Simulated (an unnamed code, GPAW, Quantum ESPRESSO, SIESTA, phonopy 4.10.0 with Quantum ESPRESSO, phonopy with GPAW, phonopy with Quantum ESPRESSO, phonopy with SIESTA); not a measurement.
# MoS2 (P6_3/mmc): zone-centre modes from displaced atoms

Wanted: relaxed cell and Γ modes of MoS2 (P6_3/mmc), from more than one program.

Program: Quantum ESPRESSO 7.5. Level of theory: DFT LDA, scalar-relativistic, plane waves, JTH PAW pseudopotentials (first level). Results are calculated unless marked as measured.

The database entry behind the starting cell differs from later determinations by our own check (about 0.3 % long), so it need not match the best structure at ambient conditions.

## (1) Set-up

Symmetry: P6_3/mmc, No. 194, hexagonal system. Conventional cell: a = 3.169 Å, b = 3.169 Å, c = 12.324 Å, α = 90.00°, β = 90.00°, γ = 120.00°. Nearest to Mo lie 6 S at 2.41 Å. Nearest to S lie 3 Mo at 2.41 Å. Farther neighbours and most contacts between anions are not listed.

## (2) A first look

A cheap run with smearing and empty bands tells whether the crystal has a gap, which sets the smearing width and the k meshes later on.

This step: DFT LDA, scalar-relativistic, plane waves, PAW; PAW set soft_1 (unnamed code).

File input.yaml:

```yaml
crystal:
  lattice:
    - [3.169, 0.0, 0.0]
    - [-1.5845, 2.7444345046, 0.0]
    - [0.0, 0.0, 12.324]
  atoms:
    - { symbol: Mo, position: [0.3333333333, 0.6666666667, 0.25] }
    - { symbol: Mo, position: [0.6666666667, 0.3333333333, 0.75] }
    - { symbol: S, position: [0.3333333333, 0.6666666667, 0.623] }
    - { symbol: S, position: [0.6666666667, 0.3333333333, 0.123] }
    - { symbol: S, position: [0.3333333333, 0.6666666667, 0.877] }
    - { symbol: S, position: [0.6666666667, 0.3333333333, 0.377] }
kpoints:
  mp_grid: { grid: [6, 6, 2] }
hamiltonian:
  xc: lda
  pseudopotentials: { kind: paw, paw: { folder: soft_1 }, xc_functional: pbe }
scf:
  occupations: { method: gaussian, width: 0.1 }
output:
  forces: true
  stress: true
  eigenvalues: true
```

Launch:

```
$ dft run input.yaml --threads 4 --pin off --max-ram 9216MiB --backend cpu --events-out ev --progress --plain --runs-dir out
```

Numbers of over 12 decimals in the logs are rounded to 6 here.

The program printed:

```text
Engine: dft, aarch64-unknown-linux-gnu
Pseudopotentials: kind: paw
Pseudopotential: Mo, paw, valence charge 14, recommended cutoff 420 eV (normal), soft_1/Mo.paw
Pseudopotential: S, paw, valence charge 6, recommended cutoff 420 eV (normal), soft_1/S.paw
Functional definition: SPW92
  exchange = slater_x
  correlation = pw_c
Crystal: 6 atoms, lattice volume = 107.183 Å³
Basis set: ecut = 420 eV, 2081 PW (Γ)
Bands: 32, of which v1, the nominal top of the filled ones, is band 26 counted from 1 (25 counted from 0)
Symmetry: 24 space group operations
Space group: P63/mmc (ITA 194), of the structure as read, at distance tolerance 4.8e-5 Å
k-points: 14 of 72
Non-local potential: Mo, projectors of the file, l = 0: 3, l = 1: 2, l = 2: 2, l = 3: 1
Non-local potential: S, projectors of the file, l = 0: 2, l = 1: 2, l = 2: 1
PAW form: soft (Blöchl's): semilocal exchange-correlation on the pseudo side does not see the compensation charge
[...]
atom   1  Mo    -0.00000000    -0.00000000     0.00000000
  atom   2  Mo     0.00000000     0.00000000     0.00000000
  atom   3  S      0.00000000     0.00000000     0.47584901
  atom   4  S      0.00000000    -0.00000000     0.47584901
  atom   5  S      0.00000000     0.00000000    -0.47584901
  atom   6  S      0.00000000    -0.00000000    -0.47584901
  max |Σ_I F_I| component: 1.11e-16 eV/Å
--- Stress (GPa, compression-positive) ---
       -5.824275       0.000000       0.000000
        0.000000      -5.824275      -0.000000
        0.000000      -0.000000      -5.358723
  P = ⅓ Tr σ = -5.6691 GPa (-56.691 kbar)
--- Band table (eV; the first three rows and the last of 14) ---
  k-point 0: bands = [... 22 lower, 8.5226, 9.4593, 9.5018, 10.6631, 12.7417, 12.7417, 12.7693, 12.7693, ... 2 higher]
  k-point 1: bands = [... 22 lower, 8.4992, 8.4992, 10.3940, 10.3940, 12.7471, 12.7471, 12.7471, 12.7471, ... 2 higher]
  k-point 2: bands = [... 22 lower, 8.5980, 9.4368, 9.5295, 9.8814, 12.1042, 12.4713, 12.5010, 12.7002, ... 2 higher]
  k-point 13: bands = [... 22 lower, 7.8083, 7.8083, 9.9353, 9.9353, 11.6814, 11.6814, 12.8847, 12.8847, ... 2 higher]
[key lines of the parts left out:]
SCF converged after 8 iterations
Free energy (F): -13169.755263 eV
Fermi energy:    11.058752 eV
```

The job ended after 1.6 s (4 threads of Arm Neoverse V1, shared host; peak memory 0.38 GiB; 4 s of CPU time).

Worked out from the results:

* pressure: -5.669 GPa
* gap on the k-mesh: 0.8128 eV
* volume per atom: 17.86 Å³

A gap of 0.81 eV opens on this mesh, so the crystal is taken as an insulator; the start stands at -5.7 GPa.

## (3) Relaxing the cell, Quantum ESPRESSO LDA

A level has its own equilibrium cell, which is sought here; levels that aren't relaxed below take the first one's cell. Plane waves with JTH PAW potentials: the basis doesn't move with the atoms and converges with the cutoff.

This step: DFT LDA, scalar-relativistic, plane waves, JTH PAW pseudopotentials (Quantum ESPRESSO 7.5).

File relax.py:

```python
import os
import numpy as np
from ase.io import read, write
from ase.calculators.espresso import Espresso, EspressoProfile
from ase.constraints import FixSymmetry
from ase.optimize import BFGS
from ase.filters import FrechetCellFilter

def calculator(label):
    return Espresso(profile=EspressoProfile(command='mpirun -n 4 pw.x -nk 4', pseudo_dir=os.path.abspath('pseudo')), directory=label,
                    pseudopotentials={'Mo': 'Mo.upf', 'S': 'S.upf'}, kpts=(9, 9, 2),
                    input_data=dict(ecutwfc=54.0, ecutrho=270.0, occupations='smearing', smearing='gaussian', degauss=0.002, conv_thr=1e-10,
                                    mixing_beta=0.7, electron_maxstep=200, tprnfor=True, tstress=True, disk_io='none'))

atoms = read('POSCAR')
atoms.set_constraint(FixSymmetry(atoms, symprec=1e-3))
atoms.calc = calculator('relax')
opt = BFGS(FrechetCellFilter(atoms), trajectory='relax.traj')
if not opt.run(fmax=0.002, steps=80):
    raise RuntimeError('relaxation not converged')
print('cell', atoms.cell.cellpar().round(4), 'volume per atom', round(atoms.get_volume() / len(atoms), 4))
```

File POSCAR:

```
Mo S 
 1.0000000000000000
     3.1690000000000000    0.0000000000000000    0.0000000000000000
    -1.5845000000000000    2.7444345046000000    0.0000000000000000
     0.0000000000000000    0.0000000000000000   12.3239999999999998
 Mo  S  
   2   4
Direct
  0.3333333333000000  0.6666666667000000  0.2500000000000000
  0.6666666667000000  0.3333333333000000  0.7500000000000000
  0.3333333333000000  0.6666666667000000  0.6229999999999999
  0.6666666667000000  0.3333333333000000  0.1230000000000000
  0.3333333333000000  0.6666666667000000  0.8769999999999999
  0.6666666667000000  0.3333333333000000  0.3770000000000000
```

Launch:

```
$ python relax.py
```

The program printed:

```text
[banners, grids, parts of the stress and lines that vanish by symmetry left out]
[clock times left out]
Step          Energy          fmax
BFGS:    0   -13152.266806        0.646987
BFGS:    1   -13152.292380        0.531326
BFGS:    2   -13152.318238        0.237156
BFGS:    3   -13152.321364        0.209389
[...]
BFGS:   11   -13152.340896        0.006388
BFGS:   12   -13152.340914        0.000515
cell [  3.1226   3.1226  12.0662  90.      90.     120.    ] volume per atom 16.9817
```

The steps of the relaxation:

| step | energy less that of the first step (eV) | largest force (eV/Å) | volume (Å³) |
| --- | --- | --- | --- |
| 1 | 0.0000 | 0.4813 | 107.18 |
| 2 | -0.0256 | 0.2834 | 106.70 |
| 3 | -0.0514 | 0.1706 | 105.45 |
| 4 | -0.0546 | 0.1687 | 105.25 |
| 5 | -0.0707 | 0.0265 | 103.39 |
| 6 | -0.0708 | 0.0142 | 103.39 |
| 7 | -0.0711 | 0.0133 | 103.35 |
| 8 | -0.0716 | 0.0432 | 103.22 |
| 9 | -0.0725 | 0.0812 | 102.77 |
| 10 | -0.0734 | 0.0779 | 102.29 |
| 11 | -0.0740 | 0.0355 | 101.86 |
| 12 | -0.0741 | 0.0065 | 101.88 |
| 13 | -0.0741 | 0.0001 | 101.89 |

| conventional cell, symmetrised | before | after | change |
| --- | --- | --- | --- |
| a (Å) | 3.169 | 3.123 | -1.5 % |
| b (Å) | 3.169 | 3.123 | -1.5 % |
| c (Å) | 12.324 | 12.066 | -2.1 % |
| volume (Å³/atom) | 17.86 | 16.98 | -4.9 % |

The atoms that moved most (Å, as changes of fractional coordinates times the final cell):

| atom | dx | dy | dz | length |
| --- | --- | --- | --- | --- |
| S6 | 0.000 | 0.000 | 0.022 | 0.022 |
| S4 | 0.000 | 0.000 | -0.022 | 0.022 |
| S5 | 0.000 | 0.000 | 0.022 | 0.022 |
| S3 | 0.000 | 0.000 | -0.022 | 0.022 |

The relaxed structure:

```cif
data_structure
_symmetry_space_group_name_H-M 'P 1'
_symmetry_Int_Tables_number 1
_cell_length_a 3.1226
_cell_length_b 3.1226
_cell_length_c 12.0662
_cell_angle_alpha 90.000
_cell_angle_beta 90.000
_cell_angle_gamma 120.000
_cell_volume 101.89
loop_
_atom_site_label
_atom_site_type_symbol
_atom_site_fract_x
_atom_site_fract_y
_atom_site_fract_z
_atom_site_occupancy
Mo1 Mo 0.33333 0.66667 0.25000 1
Mo2 Mo 0.66667 0.33333 0.75000 1
S3 S 0.33333 0.66667 0.62122 1
S4 S 0.66667 0.33333 0.12122 1
S5 S 0.33333 0.66667 0.87878 1
S6 S 0.66667 0.33333 0.37878 1
```

Numbers from this step:

| Quantity | Value |
| --- | --- |
| volume per atom | 16.98 Å³ |

The cutoff is raised for this step, since the stress converges more slowly than the forces and a low one would shrink the cell.

## (4) Forces on displaced atoms, Quantum ESPRESSO LDA (own cell)

At the zone centre all cells move alike, so single atoms of the unit cell are moved, by 0.02 Å along the few directions that symmetry leaves unlike.

File forces.py:

```python
import os
import numpy as np
from ase.io import read, write
from ase.calculators.espresso import Espresso, EspressoProfile
from glob import glob

def calculator(label):
    return Espresso(profile=EspressoProfile(command='mpirun -n 4 pw.x -nk 4', pseudo_dir=os.path.abspath('pseudo')), directory=label,
                    pseudopotentials={'Mo': 'Mo.upf', 'S': 'S.upf'}, kpts=(9, 9, 2),
                    input_data=dict(ecutwfc=40.0, ecutrho=200.0, occupations='smearing', smearing='gaussian', degauss=0.002, conv_thr=1e-10,
                                    mixing_beta=0.7, electron_maxstep=200, tprnfor=True, tstress=False, disk_io='none'))

forces = []
for name in sorted(glob('POSCAR-*')):
    atoms = read(name, format='vasp')
    atoms.calc = calculator(name.replace('POSCAR', 'disp'))
    forces.append(atoms.get_forces())
    print(name, 'energy', round(atoms.get_potential_energy(), 6), 'eV  largest force', round(float(abs(forces[-1]).max()), 5), 'eV/A', flush=True)
np.save('forces.npy', np.array(forces))
```

File POSCAR:

```
Mo S 
 1.0000000000000000
     3.1225956988752914    0.0000000000000000    0.0000000000000000
    -1.5612978744376460    2.7042471865402695    0.0000000000000000
     0.0000000000000000    0.0000000000000000   12.0661982999999982
 Mo  S  
   2   4
Direct
  0.3333333333333333  0.6666666666666666  0.2500000000000000
  0.6666666666666666  0.3333333333333333  0.7500000000000000
  0.3333333333333333  0.6666666666666666  0.6212173999999999
  0.6666666666666666  0.3333333333333333  0.1212174000000000
  0.3333333333333333  0.6666666666666666  0.8787826000000000
  0.6666666666666666  0.3333333333333333  0.3787826000000000
```

File displace.py:

```python
import phonopy
from phonopy.interface.calculator import read_crystal_structure, write_supercells_with_displacements

cell, info = read_crystal_structure('POSCAR', interface_mode='vasp')
ph = phonopy.Phonopy(cell, supercell_matrix=[1, 1, 1], primitive_matrix='P')
ph.generate_displacements(distance=0.02)
write_supercells_with_displacements('vasp', ph.supercell, ph.supercells_with_displacements)
ph.save('phonopy_disp.yaml')
print(len(ph.supercells_with_displacements), 'displaced supercells of', len(ph.supercell), 'atoms')
```

Launch:

```
$ python displace.py
$ python forces.py
```

The program printed:

```text
POSCAR-001 energy -13152.312692 eV  largest force 0.61434 eV/A
POSCAR-002 energy -13152.315277 eV  largest force 0.36015 eV/A
POSCAR-003 energy -13152.315536 eV  largest force 0.33631 eV/A
```

The largest force components lie between 0.34 and 0.61 eV/Å. The forces are taken at 40 Ry, well under the cutoff of the relaxation, so they carry a larger basis error.

## (5) Force constants by phonopy, Quantum ESPRESSO LDA (own cell)

Forces over shifts give the constants, symmetry fills in the rest, and the drift of the forces is removed so that the acoustic modes vanish at Γ.

File phonons.py:

```python
import numpy as np
import phonopy

ph = phonopy.load('phonopy_disp.yaml', produce_fc=False, is_nac=False)
f = np.load('forces.npy')
ph.forces = f - f.mean(axis=1, keepdims=True)
ph.produce_force_constants()
ph.symmetrize_force_constants()
ph.run_qpoints([[0, 0, 0]])
print('THz', np.round(ph.qpoints.frequencies[0], 3))
ph.set_irreps([0, 0, 0], degeneracy_tolerance=0.05)
ph.show_irreps()
```

Launch:

```
$ python phonons.py
```

The program printed:

```text
THz [-0.    -0.     0.     1.059  1.059  1.693  8.642  8.642  8.719  8.719
 11.667 11.667 11.681 11.681 12.27  12.402 14.131 14.248]

-------------------------------
  Irreducible representations
-------------------------------
q-point: [0. 0. 0.]
Point group: 6/mmm
Point group at q-point: 6/mmm

Original rotation matrices:

     1         2         3         4         5         6
 --------  --------  --------  --------  --------  --------
  1  0  0  -1  0  0   1 -1  0  -1  1  0   0 -1  0   0  1  0
  0  1  0   0 -1  0   1  0  0  -1  0  0   1 -1  0  -1  1  0
  0  0  1   0  0 -1   0  0  1   0  0 -1   0  0  1   0  0 -1

     7         8         9        10        11        12
 --------  --------  --------  --------  --------  --------
 -1  0  0   1  0  0  -1  1  0   1 -1  0   0  1  0   0 -1  0
  0 -1  0   0  1  0  -1  0  0   1  0  0  -1  1  0   1 -1  0
  0  0  1   0  0 -1   0  0  1   0  0 -1   0  0  1   0  0 -1

    13        14        15        16        17        18
 --------  --------  --------  --------  --------  --------
  0 -1  0   0  1  0  -1  0  0   1  0  0  -1  1  0   1 -1  0
 -1  0  0   1  0  0  -1  1  0   1 -1  0   0  1  0   0 -1  0
  0  0 -1   0  0  1   0  0 -1   0  0  1   0  0 -1   0  0  1

    19        20        21        22        23        24
 --------  --------  --------  --------  --------  --------
  0  1  0   0 -1  0   1  0  0  -1  0  0   1 -1  0  -1  1  0
  1  0  0  -1  0  0   1 -1  0  -1  1  0   0 -1  0   0  1  0
  0  0 -1   0  0  1   0  0 -1   0  0  1   0  0 -1   0  0  1

Transformation matrix:

 1.000  0.000  0.000
 0.000  1.000  0.000
 0.000  0.000  1.000

Rotation matrices after transformation matrix:

     E         i        C6        S3        C3        S6
 --------  --------  --------  --------  --------  --------
  1  0  0  -1  0  0   1 -1  0  -1  1  0   0 -1  0   0  1  0
  0  1  0   0 -1  0   1  0  0  -1  0  0   1 -1  0  -1  1  0
  0  0  1   0  0 -1   0  0  1   0  0 -1   0  0  1   0  0 -1

    C2        sgh       C3        S6        C6        S3
 --------  --------  --------  --------  --------  --------
 -1  0  0   1  0  0  -1  1  0   1 -1  0   0  1  0   0 -1  0
  0 -1  0   0  1  0  -1  0  0   1  0  0  -1  1  0   1 -1  0
  0  0  1   0  0 -1   0  0  1   0  0 -1   0  0  1   0  0 -1

   C2''       sgv       C2'       sgd      C2''       sgv
 --------  --------  --------  --------  --------  --------
  0 -1  0   0  1  0  -1  0  0   1  0  0  -1  1  0   1 -1  0
 -1  0  0   1  0  0  -1  1  0   1 -1  0   0  1  0   0 -1  0
  0  0 -1   0  0  1   0  0 -1   0  0  1   0  0 -1   0  0  1

    C2'       sgd      C2''       sgv       C2'       sgd
 --------  --------  --------  --------  --------  --------
  0  1  0   0 -1  0   1  0  0  -1  0  0   1 -1  0  -1  1  0
  1  0  0  -1  0  0   1 -1  0  -1  1  0   0 -1  0   0  1  0
  0  0 -1   0  0  1   0  0 -1   0  0  1   0  0 -1   0  0  1

Character table:

  1 (  -0.000): Not found. Try adjusting tolerance value in IRREPS.
    ( 3,   0.0) ( 3, 180.0) ( 2,   0.0) ( 2, 180.0) ( 0,   0.0) ( 0,   0.0)
    ( 1, 180.0) ( 1,   0.0) ( 0,   0.0) ( 0,   0.0) ( 2,   0.0) ( 2, 180.0)
    ( 1, 180.0) ( 1,   0.0) ( 1, 180.0) ( 1,   0.0) ( 1, 180.0) ( 1,   0.0)
    ( 1, 180.0) ( 1,   0.0) ( 1, 180.0) ( 1,   0.0) ( 1, 180.0) ( 1,   0.0)

  4 (   1.059): E2g
    ( 2,   0.0) ( 2,   0.0) ( 1, 180.0) ( 1, 180.0) ( 1, 180.0) ( 1, 180.0)
    ( 2,   0.0) ( 2,   0.0) ( 1, 180.0) ( 1, 180.0) ( 1, 180.0) ( 1, 180.0)
    ( 0,   0.0) ( 0,   0.0) ( 0,   0.0) ( 0,   0.0) ( 0,   0.0) ( 0,   0.0)
    ( 0,   0.0) ( 0,   0.0) ( 0,   0.0) ( 0,   0.0) ( 0,   0.0) ( 0,   0.0)

  6 (   1.693): B1g
    ( 1,   0.0) ( 1,   0.0) ( 1, 180.0) ( 1, 180.0) ( 1,   0.0) ( 1,   0.0)
    ( 1, 180.0) ( 1, 180.0) ( 1,   0.0) ( 1,   0.0) ( 1, 180.0) ( 1, 180.0)
    ( 1, 180.0) ( 1, 180.0) ( 1,   0.0) ( 1,   0.0) ( 1, 180.0) ( 1, 180.0)
    ( 1,   0.0) ( 1,   0.0) ( 1, 180.0) ( 1, 180.0) ( 1,   0.0) ( 1,   0.0)

  7 (   8.642): E2u
    ( 2,   0.0) ( 2, 180.0) ( 1, 180.0) ( 1,   0.0) ( 1, 180.0) ( 1,   0.0)
    ( 2,   0.0) ( 2, 180.0) ( 1, 180.0) ( 1,   0.0) ( 1, 180.0) ( 1,   0.0)
    ( 0,   0.0) ( 0,   0.0) ( 0,   0.0) ( 0,   0.0) ( 0,   0.0) ( 0,   0.0)
    ( 0,   0.0) ( 0,   0.0) ( 0,   0.0) ( 0,   0.0) ( 0,   0.0) ( 0,   0.0)

  9 (   8.719): E1g
[...]
11 (  11.667): Not found. Try adjusting tolerance value in IRREPS.
[...]
15 (  12.270): B2u
[...]
16 (  12.402): A1g
[...]
17 (  14.131): A2u
    ( 1,   0.0) ( 1, 180.0) ( 1,   0.0) ( 1, 180.0) ( 1,   0.0) ( 1, 180.0)
    ( 1,   0.0) ( 1, 180.0) ( 1,   0.0) ( 1, 180.0) ( 1,   0.0) ( 1, 180.0)
    ( 1, 180.0) ( 1,   0.0) ( 1, 180.0) ( 1,   0.0) ( 1, 180.0) ( 1,   0.0)
    ( 1, 180.0) ( 1,   0.0) ( 1, 180.0) ( 1,   0.0) ( 1, 180.0) ( 1,   0.0)

 18 (  14.248): B1g
    ( 1,   0.0) ( 1,   0.0) ( 1, 180.0) ( 1, 180.0) ( 1,   0.0) ( 1,   0.0)
    ( 1, 180.0) ( 1, 180.0) ( 1,   0.0) ( 1,   0.0) ( 1, 180.0) ( 1, 180.0)
    ( 1, 180.0) ( 1, 180.0) ( 1,   0.0) ( 1,   0.0) ( 1, 180.0) ( 1, 180.0)
    ( 1,   0.0) ( 1,   0.0) ( 1, 180.0) ( 1, 180.0) ( 1,   0.0) ( 1,   0.0)
```

Numbers from this step:

| Property | Result |
| --- | --- |
| highest optical zone-centre mode (no LO-TO term) | 475.3 cm⁻¹ |
| lowest optical zone-centre mode | 35.32 cm⁻¹ |

No LO-TO term; unit eigenvectors of the mass-weighted matrix. The modes at Γ (shares of kinetic energy by element, %):

| mode | frequency (cm⁻¹) | Mo % | S % |
| --- | --- | --- | --- |
| 1 | 0.0 | 60 | 40 |
| 2 | 0.0 | 60 | 40 |
| 3 | 0.0 | 60 | 40 |
| 4 | 35.3 | 60 | 40 |
| 5 | 35.3 | 60 | 40 |
| 6 | 56.5 | 61 | 39 |
| 7 | 288.3 | 0 | 100 |
| 8 | 288.3 | 0 | 100 |
| 9 | 290.9 | 0 | 100 |
| 10 | 290.9 | 0 | 100 |
| 11 | 389.2 | 40 | 60 |
| 12 | 389.2 | 40 | 60 |
| 13 | 389.6 | 40 | 60 |
| 14 | 389.6 | 40 | 60 |
| 15 | 409.3 | 0 | 100 |
| 16 | 413.7 | 0 | 100 |
| 17 | 471.4 | 40 | 60 |
| 18 | 475.3 | 39 | 61 |

Displacements in mode 5 (35.3 cm⁻¹), the largest set to 1:
```
Mo1  0.27  1.00  0.00
Mo2 -0.27 -1.00  0.00
S3  -0.27 -1.00  0.00
S4   0.27  1.00  0.00
S5  -0.27 -1.00  0.00
S6   0.27  1.00  0.00
```

Displacements in mode 18 (475.3 cm⁻¹), the largest set to 1:
```
Mo1  0.00  0.00  0.66
Mo2  0.00  0.00 -0.66
S3   0.00  0.00  1.00
S4   0.00  0.00 -1.00
S5   0.00  0.00  1.00
S6   0.00  0.00 -1.00
```

The lowest optical mode at Γ lies at 35 cm⁻¹.

## (6) Relaxing the cell, GPAW LDA

A level has its own equilibrium cell, which is sought here; levels that aren't relaxed below take the first one's cell. Plane waves don't move with the atoms and converge with the cutoff; the PAW setups add fixed atomic parts.

This step: DFT LDA, scalar-relativistic, plane waves, GPAW PAW setups (GPAW 26.7.0).

File relax.py:

```python
import os
import numpy as np
from ase.io import read, write
from gpaw import GPAW, PW, FermiDirac
from ase.constraints import FixSymmetry
from ase.optimize import BFGS
from ase.filters import FrechetCellFilter

def calculator(label):
    return GPAW(mode=PW(650), xc='LDA', kpts={'size': (9, 9, 2), 'gamma': True}, occupations=FermiDirac(0.01),
                convergence={'forces': 1e-4, 'density': 1e-7}, maxiter=200, txt=label + '.txt')

atoms = read('POSCAR')
atoms.set_constraint(FixSymmetry(atoms, symprec=1e-3))
atoms.calc = calculator('relax')
opt = BFGS(FrechetCellFilter(atoms), trajectory='relax.traj')
if not opt.run(fmax=0.002, steps=80):
    raise RuntimeError('relaxation not converged')
print('cell', atoms.cell.cellpar().round(4), 'volume per atom', round(atoms.get_volume() / len(atoms), 4))
```

POSCAR is that of step 4.

Launch:

```
$ mpirun -n 4 gpaw python relax.py
```

The program printed:

```text
[clock times left out]
Step          Energy          fmax
BFGS:    0      -49.747248        0.061620
BFGS:    1      -49.747481        0.042932
BFGS:    2      -49.747628        0.018839
BFGS:    3      -49.747630        0.016480
BFGS:    4      -49.747622        0.005258
BFGS:    5      -49.747625        0.001680
cell [  3.1191   3.1191  12.0611  90.      90.     120.    ] volume per atom 16.9366
cell [  3.1191   3.1191  12.0611  90.      90.     120.    ] volume per atom 16.9366
cell [  3.1191   3.1191  12.0611  90.      90.     120.    ] volume per atom 16.9366
cell [  3.1191   3.1191  12.0611  90.      90.     120.    ] volume per atom 16.9366
```

The steps of the relaxation:

| step | energy less that of the first step (eV) | largest force (eV/Å) | volume (Å³) |
| --- | --- | --- | --- |
| 1 | 0.0000 | 0.0548 | 101.89 |
| 2 | -0.0002 | 0.0321 | 101.85 |
| 3 | -0.0004 | 0.0088 | 101.76 |
| 4 | -0.0004 | 0.0096 | 101.75 |
| 5 | -0.0004 | 0.0053 | 101.63 |
| 6 | -0.0004 | 0.0016 | 101.62 |

| conventional cell, symmetrised | before | after | change |
| --- | --- | --- | --- |
| a (Å) | 3.123 | 3.119 | -0.1 % |
| b (Å) | 3.123 | 3.119 | -0.1 % |
| c (Å) | 12.066 | 12.061 | -0.0 % |
| volume (Å³/atom) | 16.98 | 16.94 | -0.3 % |

The relaxed structure:

```
CELL_PARAMETERS angstrom
3.11910 0.00000 0.00000
-1.55955 2.70122 0.00000
0.00000 0.00000 12.06109
ATOMIC_POSITIONS crystal
Mo 0.33333 0.66667 0.25000
Mo 0.66667 0.33333 0.75000
S 0.33333 0.66667 0.62130
S 0.66667 0.33333 0.12130
S 0.33333 0.66667 0.87870
S 0.66667 0.33333 0.37870
```

Worked out from the results:

```
volume per atom : 16.94 Å³
```

Its volume is 0.3 % below that of the first level. The cutoff is raised for this step, since the stress converges more slowly than the forces and a low one would shrink the cell.

(Part 1 of 3 ends here.)

[Host names and launcher messages were left out of these logs when they were recorded.]

[Logs are printed without paths, hosts, clocks, repeated set-up lines and the standing remarks that a program may print on its own settings, such as how far it seeks lower states.]

[Hosts, paths, dates, database ids (printed as entryN), source tags and the programs' standing remarks are cut or masked in the printed files.]
